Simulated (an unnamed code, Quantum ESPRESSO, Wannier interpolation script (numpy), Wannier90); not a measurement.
# FeNi: cost and accuracy of the Hall conductivities, part 2 of 2

Aim: repeat the whole chain for FeNi with tighter settings, and see what each step buys.

unnamed code; PBE, plane waves, spinors with spin–orbit coupling; Wannier interpolation.

So far. Step 5 (SCF on spinors, the unnamed code): The run ends ferromagnetic, in the typed pattern. Step 5 (SCF on spinors, the unnamed code): Against the run before, the free energy moves by -740 meV an atom.

### 7. Interpolation on dense meshes

Level of this step: Wannier interpolation of PBE plane-wave DFT on spinors with spin-orbit coupling, norm-conserving fully relativistic potentials; rigid bands, intrinsic parts; majority spin along the axis (Wannier interpolation script (numpy)).

The script again builds its own model from the overlaps and sums it.

The input, berry.in:

```
seed = w
model = projections
fermi_energy = 18.00445
temperature = 300
threads = 4
electrons = 18
moments = -0.000 -0.000 2.657  -0.000 0.000 0.724
meshes = 30 30 24  65 65 52  95 95 76
reduce_mesh = true
outer_window = 9.1 64.36
frozen_window = 9.1 21.00
subspace_iterations = 15
spread_steps = 150
start = atomic
broadening = 0.2
plane = -0.5 -0.0 -0.5  1 0 0  0 0 1
plane_points = 61
node_window = 0.2
node_mesh = 14
tight_binding_limit = true
bands_file = bands.tsv
path = 0 0 0  0 0.5 0  0.5 0.5 0  0 0 0  0 0 0.5  0 0.5 0.5
check_window = 1.5
```

The run is started by

```console
$ python berry.py berry.in
```

Numbers of over 12 decimals in the logs are rounded to 6 here.

The log of the run:

```text
Wannier interpolation of Berry-phase quantities

 bands 88, functions 36, k-points 100 (5 5 4), neighbours 6
 states in the outer window: 58 to 71; frozen: 20 to 24
 subspace: Omega_I = 20.0271 A^2 after 15 iterations; least singular value of the projections 7.46e-02; spread descent 30 steps; share on the trial orbitals 0.9902
 total spread 32.5940 A^2
   n      centre (A)                     spread (A^2)
   1    0.0000    0.0000    0.0000     1.3694
   2    0.0000    0.0000    0.0000     1.3966
   3    0.0000    0.0000    0.0000     1.5560
   4    0.0000    0.0000    0.0000     1.5925
   5    0.0000    0.0000    0.0000     1.5449
   6    0.0000    0.0000    0.0000     1.5904
[...]
sums are averaged over 16 operations of the point group (8 with time reversal)
 Fermi level of the model for 18 electrons at 300 K: 18.0678 eV (+63 meV from the typed one)

 bands on the path within 1.5 eV of the Fermi level: miss against the run's own, r.m.s. 14.3 meV, largest 107 meV (1459 levels)
 model ready after 14 s

 anomalous Hall conductivity at the Fermi level (S/cm)
   mesh            T = 0: yz          zx          xy    |  T: yz          zx          xy       seconds   points summed
   30   30   24          0.0         0.0        89.8  |         0.0         0.0       -97.2      14.7     21600
   65   65   52          0.0         0.0       -90.6  |         0.0         0.0      -143.5      14.7     19600
   95   95   76          0.0         0.0      -147.9  |         0.0         0.0      -147.4      36.6     55000
 mesh 30 30 24: spin Hall z:xy x:yz y:zx     122.0     217.7     198.7; orbital    1450.7    2220.3    1777.2; Nernst   0.000   0.000  -0.150
 mesh 65 65 52: spin Hall z:xy x:yz y:zx     115.1     284.4     169.2; orbital    1435.1    2232.3    1787.6; Nernst   0.000   0.000  -0.260
 mesh 95 95 76: spin Hall z:xy x:yz y:zx     116.1     269.6     174.5; orbital    1439.3    2226.7    1787.1; Nernst   0.000   0.000  -0.226
 without the off-diagonal position elements, mesh 65 65 52, at T:         0.0         0.0      -137.8
 largest part removed by the averaging on the shifted mesh 30 30 24 (noise of model and mesh): ahc 3, shc 71, ohc 58

 at the Fermi level, T = 300 K: states below 18.000, density of states 1.316 /eV a cell
 anomalous Nernst conductivity yz zx xy (A/(m K)):     0.000     0.000    -0.226
 plasma energies xx yy zz (eV):    6.562    6.562    6.194
 spin moment of the model (muB):    0.000    0.000    3.376
 orbital moment about the atoms (muB):   0.0000   0.0000   0.1037
 spin Hall conductivity ((hbar/e) S/cm); rows current, columns field
   x         0.0        0.0        0.0
             0.0        0.0      269.6
             0.0     -174.5        0.0
   y         0.0        0.0     -269.6
             0.0        0.0        0.0
           174.5        0.0        0.0
   z         0.0      116.1        0.0
          -116.1        0.0        0.0
             0.0        0.0        0.0
 orbital (atom-centred) Hall conductivity ((hbar/e) S/cm); rows current, columns field
   x         0.0        0.0        0.0
             0.0        0.0     2226.7
             0.0    -1787.1        0.0
   y         0.0        0.0    -2226.7
             0.0        0.0        0.0
          1787.1        0.0        0.0
   z         0.0     1439.3        0.0
         -1439.3        0.0        0.0
             0.0        0.0        0.0
[...]
curvature map on 61 x 61 points: largest |Omega| x y z (A^2)        1.5        0.0      207.7

 touching points of neighbouring bands within 0.2 eV: 6 found (5 s; the search isn't exhaustive)
    k (fractional)              lower band  E-EF (eV)  Chern number
  -0.4962   0.1501   0.0000       17       0.070 line or unresolved
   0.1501  -0.4962   0.0000       17       0.070 line or unresolved
  -0.1500  -0.4977   0.0000       17       0.070 line or unresolved
  -0.4977  -0.1500   0.0000       17       0.070 line or unresolved
   0.1374  -0.4331   0.0000       17      -0.081 line or unresolved
  -0.4331   0.1374   0.0000       17      -0.081 line or unresolved

 done after 98 s
```

Wall time 99 s (4 threads of Intel Xeon 6975P-C (Granite Rapids), shared host); peak memory 0.43 GiB; 5.5 min of CPU time.

Counting electrons on the dense mesh moves the Fermi energy by +63 meV from the typed one; the mesh and smearing of the self-consistent run and the miss of the model all enter. All sums of the script use the moved value.

The model follows the run's bands within 1.5 eV of the Fermi energy to 14 meV r.m.s. and 107 meV at worst, inside the 50 and 400 meV that were set as limits.

On the meshes from coarse to fine the Hall conductivity along the spin axis at 300 K reads -97, -144 and -147 S/cm. The last step changes it by about 3 %.

On the meshes from coarse to fine the spin Hall component z:xy at 300 K reads 122, 115 and 116 (hbar/e) S/cm. The last step changes it by under 1 %, so at the Fermi energy the sum has settled for this model.

### 8. Self-consistent run, the unnamed code

The chain is run anew with the cutoff, the self-consistent mesh, the Wannier mesh and the top of the frozen window raised together, so their effects aren't told apart.

Starting order: parallel moments, majority spin along (0.00, 0.00, 1.00).

The input, input.yaml:

```yaml
crystal:
  lattice:
    - [2.533, 0.0, 0.0]
    - [0.0, 2.533, 0.0]
    - [0.0, 0.0, 3.582]
  atoms:
    - { symbol: Fe, position: [0.0, 0.0, 0.0], spin: 2.8, spin_axis: [0.0, 0.0, 1.0] }
    - { symbol: Ni, position: [0.5, 0.5, 0.5], spin: 0.8, spin_axis: [0.0, 0.0, 1.0] }
kpoints:
  mp_grid: { grid: [10, 10, 8] }
  band_path:
    path:
      - [0.0, 0.0, 0.0]
      - [0.0, 0.5, 0.0]
      - [0.5, 0.5, 0.0]
      - [0.0, 0.0, 0.0]
      - [0.0, 0.0, 0.5]
      - [0.0, 0.5, 0.5]
    npoints: 15
scf:
  occupations: { method: fermi_dirac, width: 0.05 }
  n_extra_bands: 20
  max_iter: 120
hamiltonian:
  xc: pbe
  pseudopotentials: { kind: nc_fr }
magnetization:
  noncollinear: true
  spin_orbit: true
basis:
  ecutwfc: 1330.0
output:
  write_bands: true
  eigenvalues: true
checkpoint:
  write: ck
```

The run is started by

```console
$ dft run input.yaml --threads 4 --pin off --max-ram 8192MiB --backend cpu --events-out ev --progress --plain --runs-dir out
```

The log of the run:

```text
[...]
Crystal: 2 atoms, lattice volume = 22.982 Å³
Basis set: ecut = 1330 eV, 2509 PW (Γ)
Bands: 54, of which v1, the nominal top of the filled ones, is band 34 counted from 1 (33 counted from 0)
Symmetry: 8 space group operations + 8 with time reversal
[...]
k-points: 105 of 800 (time reversal used)
[...]
k-point 0: bands = [... 30 lower, 17.2768, 17.4197, 17.4983, 17.6731, 18.5320, 19.7754, 19.8523, 20.2543, ... 16 higher]
  k-point 1: bands = [... 30 lower, 17.2520, 17.3139, 17.3982, 17.6746, 18.3496, 19.3945, 19.6725, 19.7442, ... 16 higher]
  k-point 2: bands = [... 30 lower, 17.0269, 17.1214, 17.1888, 17.6713, 17.6729, 17.6883, 18.9672, 19.4060, ... 16 higher]
  k-point 104: bands = [... 30 lower, 17.2914, 17.3542, 17.6858, 18.4665, 19.4067, 20.5452, 25.5055, 25.5543, ... 16 higher]
[key lines of the parts left out:]
SCF converged after 15 iterations
Magnetization: |M| = 3.3734 μB,  M = (+0.0000, -0.0000, +3.3734) μB
Free energy (F): -7975.607657 eV
Fermi energy:    18.073569 eV
```

Elapsed: 36 s, on 4 threads; peak memory 1.2 GiB.

This step gave:

```yaml
fermi_energy: 18.07 eV
magnetization: 3.373 μB
```

The run ends ferromagnetic, in the typed pattern.

Against the run before, the free energy moves by -75 meV an atom.

### 9. Wannier functions

The Wannier step is made anew for this run.

Trial orbitals: Fe 4s, Fe 4p, Fe 3d, Ni 4s, Ni 4p and Ni 3d (36 spinor functions). The windows are counted from the Fermi energy of the run before: outer to 48.0 eV above it, frozen to 4.0 eV.

input.yaml, the sections that differ from step 8:

```yaml
kpoints:
  mp_grid: { grid: [10, 10, 8] }
checkpoint:
  read: ck
  post_process_only: true
output:
  wannier:
    kmesh: [7, 7, 5]
    projections:
      - { species: Fe, l: s, shell: 4 }
      - { species: Fe, l: p, shell: 4 }
      - { species: Fe, l: d, shell: 3 }
      - { species: Ni, l: s, shell: 4 }
      - { species: Ni, l: p, shell: 4 }
      - { species: Ni, l: d, shell: 3 }
    seedname: w
    disentanglement:
      window: [9.11, 66.07]
      frozen_window: [9.11, 22.07]
      conv_tol: 1.0e-07
      mix: 0.5
    minimise: true
    conv_tol: 1.0e-05
    max_iter: 1500
    write_tb: true
    ahc: { kmesh: [21, 21, 15], sigma_tolerance_s_per_cm: 25.0 }
# crystal, scf, hamiltonian, magnetization, basis: as in step 8
```

The log of the run:

```text
[...]
Fe: the file doesn't list 4p, so it is added from the neutral free atom
Ni: the file doesn't list 4p, so it is added from the neutral free atom
[...]
Crystal: 2 atoms, lattice volume = 22.982 Å³
Basis set: ecut = 1330 eV, 2509 PW (Γ)
Bands: 54, of which v1, the nominal top of the filled ones, is band 34 counted from 1 (33 counted from 0)
Symmetry: 8 space group operations + 8 with time reversal
[...]
k-point 0: bands = [... 30 lower, 17.2768, 17.4197, 17.4983, 17.6731, 18.5320, 19.7754, 19.8523, 20.2543, ... 16 higher]
  k-point 1: bands = [... 30 lower, 17.2520, 17.3139, 17.3982, 17.6746, 18.3496, 19.3945, 19.6725, 19.7442, ... 16 higher]
  k-point 2: bands = [... 30 lower, 17.0269, 17.1214, 17.1888, 17.6713, 17.6729, 17.6883, 18.9672, 19.4060, ... 16 higher]
  k-point 104: bands = [... 30 lower, 17.2914, 17.3542, 17.6858, 18.4665, 19.4067, 20.5452, 25.5055, 25.5543, ... 16 higher]
[...]
[key lines of the parts left out:]
Magnetization: |M| = 3.3734 μB,  M = (-0.0000, +0.0000, +3.3734) μB
Free energy (F): -7975.607657 eV
Fermi energy:    18.073569 eV
```

Run time: 94 s. Hardware: 4 threads; peak memory 3.3 GiB.

This step gave:

```
gauge-invariant spread                         : 20.53 Å²
total spread                                   : 26.20 Å²
line searches of the spread                    : 43
subspace iterations                            : 115
mean miss of frozen states between mesh points : 0.003670 eV
```

The run warns that some states missed the solver's threshold; the test on the path below shows whether that reached the model.

### 10. Berry-phase sums

The script again builds its own model from the overlaps and sums it.

The input, berry.in:

```
seed = w
model = projections
fermi_energy = 18.07357
temperature = 300
threads = 4
electrons = 18
moments = 0.000 -0.000 2.647  0.000 -0.000 0.715
meshes = 28 28 20  63 63 45  98 98 70
reduce_mesh = true
outer_window = 9.11 66.06
frozen_window = 9.11 22.07
subspace_iterations = 15
spread_steps = 150
start = atomic
l_leaves_out = 2 5  # p shells of the metals
broadening = 0.05
plane = -0.0 -0.5 -0.5  0 1 0  0 0 1
plane_points = 61
node_window = 0.2
node_mesh = 14
tight_binding_limit = true
bands_file = bands.tsv
path = 0 0 0  0 0.5 0  0.5 0.5 0  0 0 0  0 0 0.5  0 0.5 0.5
check_window = 1.5
```

The run is started by

```console
$ python berry.py berry.in
```

The log of the run:

```text
Wannier interpolation of Berry-phase quantities

 bands 87, functions 36, k-points 245 (7 7 5), neighbours 6
 states in the outer window: 58 to 70; frozen: 20 to 24
 subspace: Omega_I = 20.5306 A^2 after 15 iterations; least singular value of the projections 7.27e-02; spread descent 20 steps; share on the trial orbitals 0.9921
 total spread 33.6483 A^2
   n      centre (A)                     spread (A^2)
   1    0.0000    0.0000    0.0000     1.4432
   2    0.0000    0.0000    0.0000     1.4724
   3    0.0000    0.0000    0.0000     1.6092
   4    0.0000    0.0000    0.0000     1.6567
   5    0.0000    0.0000    0.0000     1.6159
   6    0.0000    0.0000    0.0000     1.6712
[...]
sums are averaged over 16 operations of the point group (8 with time reversal)
 Fermi level of the model for 18 electrons at 300 K: 18.0754 eV (+2 meV from the typed one)

 bands on the path within 1.5 eV of the Fermi level: miss against the run's own, r.m.s. 5.9 meV, largest 44 meV (1471 levels)
 model ready after 23 s

 anomalous Hall conductivity at the Fermi level (S/cm)
   mesh            T = 0: yz          zx          xy    |  T: yz          zx          xy       seconds   points summed
   28   28   20          0.0         0.0       -94.4  |         0.0         0.0      -141.5      11.2     15680
   63   63   45          0.0         0.0      -176.9  |         0.0         0.0      -162.1      13.0     18375
   98   98   70          0.0         0.0      -174.0  |         0.0         0.0      -148.6      47.1     70560
 mesh 28 28 20: spin Hall z:xy x:yz y:zx      99.1     211.7     156.5; orbital    1645.6    1967.9    1606.7; Nernst   0.000   0.000  -0.319
 mesh 63 63 45: spin Hall z:xy x:yz y:zx     113.0     263.8     142.4; orbital    1632.7    1967.7    1605.5; Nernst   0.000   0.000  -0.245
 mesh 98 98 70: spin Hall z:xy x:yz y:zx     112.8     255.5     175.4; orbital    1643.3    1960.1    1601.2; Nernst   0.000   0.000  -0.459
 without the off-diagonal position elements, mesh 63 63 45, at T:         0.0         0.0      -156.3
 largest part removed by the averaging on the shifted mesh 28 28 20 (noise of model and mesh): ahc 1, shc 73, ohc 31

 at the Fermi level, T = 300 K: states below 18.000, density of states 1.295 /eV a cell
 anomalous Nernst conductivity yz zx xy (A/(m K)):     0.000     0.000    -0.459
 plasma energies xx yy zz (eV):    6.496    6.496    6.232
 spin moment of the model (muB):    0.000    0.000    3.362
 orbital moment about the atoms (muB):   0.0000   0.0000   0.1023
 spin Hall conductivity ((hbar/e) S/cm); rows current, columns field
   x         0.0        0.0        0.0
             0.0        0.0      255.5
             0.0     -175.4        0.0
   y         0.0        0.0     -255.5
             0.0        0.0        0.0
           175.4        0.0        0.0
   z         0.0      112.8        0.0
          -112.8        0.0        0.0
             0.0        0.0        0.0
 orbital (atom-centred) Hall conductivity ((hbar/e) S/cm); rows current, columns field
   x         0.0        0.0        0.0
             0.0        0.0     1960.1
             0.0    -1601.2        0.0
   y         0.0        0.0    -1960.1
             0.0        0.0        0.0
          1601.2        0.0        0.0
   z         0.0     1643.3        0.0
         -1643.3        0.0        0.0
             0.0        0.0        0.0
[...]
curvature map on 61 x 61 points: largest |Omega| x y z (A^2)        0.0        1.5      120.4

 touching points of neighbouring bands within 0.2 eV: 9 found (11 s; the search isn't exhaustive)
    k (fractional)              lower band  E-EF (eV)  Chern number
  -0.4958  -0.1389   0.0000       17      -0.014 line or unresolved
  -0.1389  -0.4958   0.0000       17      -0.014 line or unresolved
  -0.2604   0.2302   0.0000       18       0.149 line or unresolved
   0.2302  -0.2604   0.0000       18       0.149 line or unresolved
   0.1440  -0.4711   0.0000       17       0.013 line or unresolved
  -0.4711   0.1440   0.0000       17       0.013 line or unresolved
  -0.2673  -0.2274   0.0000       18       0.156 line or unresolved
  -0.2274  -0.2673   0.0000       18       0.156 line or unresolved
   0.2414   0.2443   0.0000       18       0.142 line or unresolved

 done after 121 s
```

Wall time 2 min (4 threads); peak memory 0.97 GiB; 6.3 min of CPU time.

The model follows the run's bands within 1.5 eV of the Fermi energy to 5.9 meV r.m.s. and 44 meV at worst, inside the 50 and 400 meV that were set as limits.

On the meshes from coarse to fine the Hall conductivity along the spin axis at 300 K reads -141, -162 and -149 S/cm. The last step changes it by about 9 %.

On the meshes from coarse to fine the spin Hall component z:xy at 300 K reads 99, 113 and 113 (hbar/e) S/cm. The last step changes it by under 1 %.

### 11. Side by side

| run | Hall conductivity along the spin axis (S/cm) | spin Hall conductivity ((hbar/e) S/cm) | miss along the path near the Fermi energy, r.m.s. (eV) | core-minutes |
| --- | --- | --- | --- | --- |
| 930 eV, SCF 7×7×5, Wannier 5×5×3 | -155 | 111 | 0.0238 | – |
| 1070 eV, SCF 8×8×6, Wannier 5×5×4 | -147 | 116 | 0.0143 | 12 |
| 1330 eV, SCF 10×10×8, Wannier 7×7×5 | -149 | 113 | 0.00587 | 17 |

The runs together. Table of anomalous Hall conductivity by shift of the Fermi energy, zero at the neutral filling:

| shift of the Fermi energy (eV) | 930 eV, SCF 7×7×5, Wannier 5×5×3 (S/cm) | 1070 eV, SCF 8×8×6, Wannier 5×5×4 (S/cm) | 1330 eV, SCF 10×10×8, Wannier 7×7×5 (S/cm) |
| --- | --- | --- | --- |
| -1.50 | 285 | -22 | -23.4 |
| -1.40 | 857 | 632 | 570 |
| -1.30 | 309 | 399 | 107 |
| -1.20 | -521 | -381 | -725 |
| -1.10 | -2880 | -2419 | -2571 |
| -1.00 | -2995 | -3051 | -2740 |
| -0.90 | -2452 | -2562 | -2560 |
| -0.80 | -1588 | -1702 | -1597 |
| -0.65 | -718 | -757 | -790 |
| -0.55 | -796 | -779 | -780 |
| -0.45 | -761 | -748 | -800 |
| -0.35 | -520 | -489 | -528 |
| -0.25 | -320 | -323 | -340 |
| -0.15 | -223 | -238 | -202 |
| -0.05 | -165 | -168 | -178 |
| 0.00 | -155 | -147 | -149 |
| 0.05 | -142 | -134 | -118 |
| 0.15 | -90.8 | -92.5 | -115 |
| 0.25 | -76.8 | -75.6 | -79.7 |
| 0.35 | -21.1 | -14.8 | -27 |
| 0.45 | 110 | 131 | 110 |
| 0.55 | 354 | 311 | 361 |
| 0.65 | 494 | 415 | 325 |
| 0.80 | 383 | 426 | 406 |
| 0.90 | 178 | 226 | 158 |
| 1.00 | -202 | -170 | -166 |
| 1.10 | 207 | 228 | 326 |
| 1.20 | 494 | 483 | 567 |
| 1.30 | 83.1 | 79.5 | 12.9 |
| 1.40 | -236 | -324 | -154 |
| 1.50 | -98.8 | -3.6 | 176 |

### 12. What came out

```json
{
 "Hall conductivity along the spin axis, 930 eV, SCF 7×7×5, Wannier 5×5×3": "-155 S/cm",
 "Hall conductivity along the spin axis, 1070 eV, SCF 8×8×6, Wannier 5×5×4": "-147 S/cm",
 "Hall conductivity along the spin axis, 1330 eV, SCF 10×10×8, Wannier 7×7×5": "-149 S/cm"
}
```

**Reading.** From the first to the last of the runs compared the Hall conductivity along the spin axis goes from -155 to -149 S/cm; the last two runs differ by about 2, less than the last mesh step of their own sums (14), so at the Fermi energy no effect of these settings is shown. In doubt for 1070 eV, SCF 8×8×6, Wannier 5×5×4: the spin Hall value (on the coarsest mesh the averaging over the point group removed a part that isn't small against it). In doubt for 1330 eV, SCF 10×10×8, Wannier 7×7×5: the spin Hall value (on the coarsest mesh the averaging over the point group removed a part that isn't small against it). The key l_leaves_out is set in some of the runs alone, so the orbital Hall values in their logs rest on different operators. The spin Hall value goes 111 → 116? → 113? (? marks a value in doubt). Even the last cutoff lies under the one recommended for the potentials. The net moment goes 3.34 → 3.40 → 3.37 μB, and the miss along the path 24 → 14 → 5.9 meV. Only the intrinsic part is computed; wherever there are carriers, scattering adds side-jump and skew parts of either sign. The typed magnetic state was kept; it was not shown to be the lowest, and a real sample may order otherwise.

[Logs and program files are shortened in this print: banners, set-up blocks, solver, clock and traceback lines can be left out without a mark of their own.]

[Logs are printed without paths, hosts, clocks, repeated set-up lines and the standing remarks that a program may print on its own settings, such as how far it seeks lower states.]

[Hosts, paths, dates, database ids (printed as entryN), source tags and the programs' standing remarks are cut or masked in the printed files.]

[Where a cell is said to come from a database of computed structures, the database is the Materials Project.]

[Lattice constants of own cells that a recipe calls measured were typed without a cited source.]

[This study's Quantum ESPRESSO runs used version 7.5.]
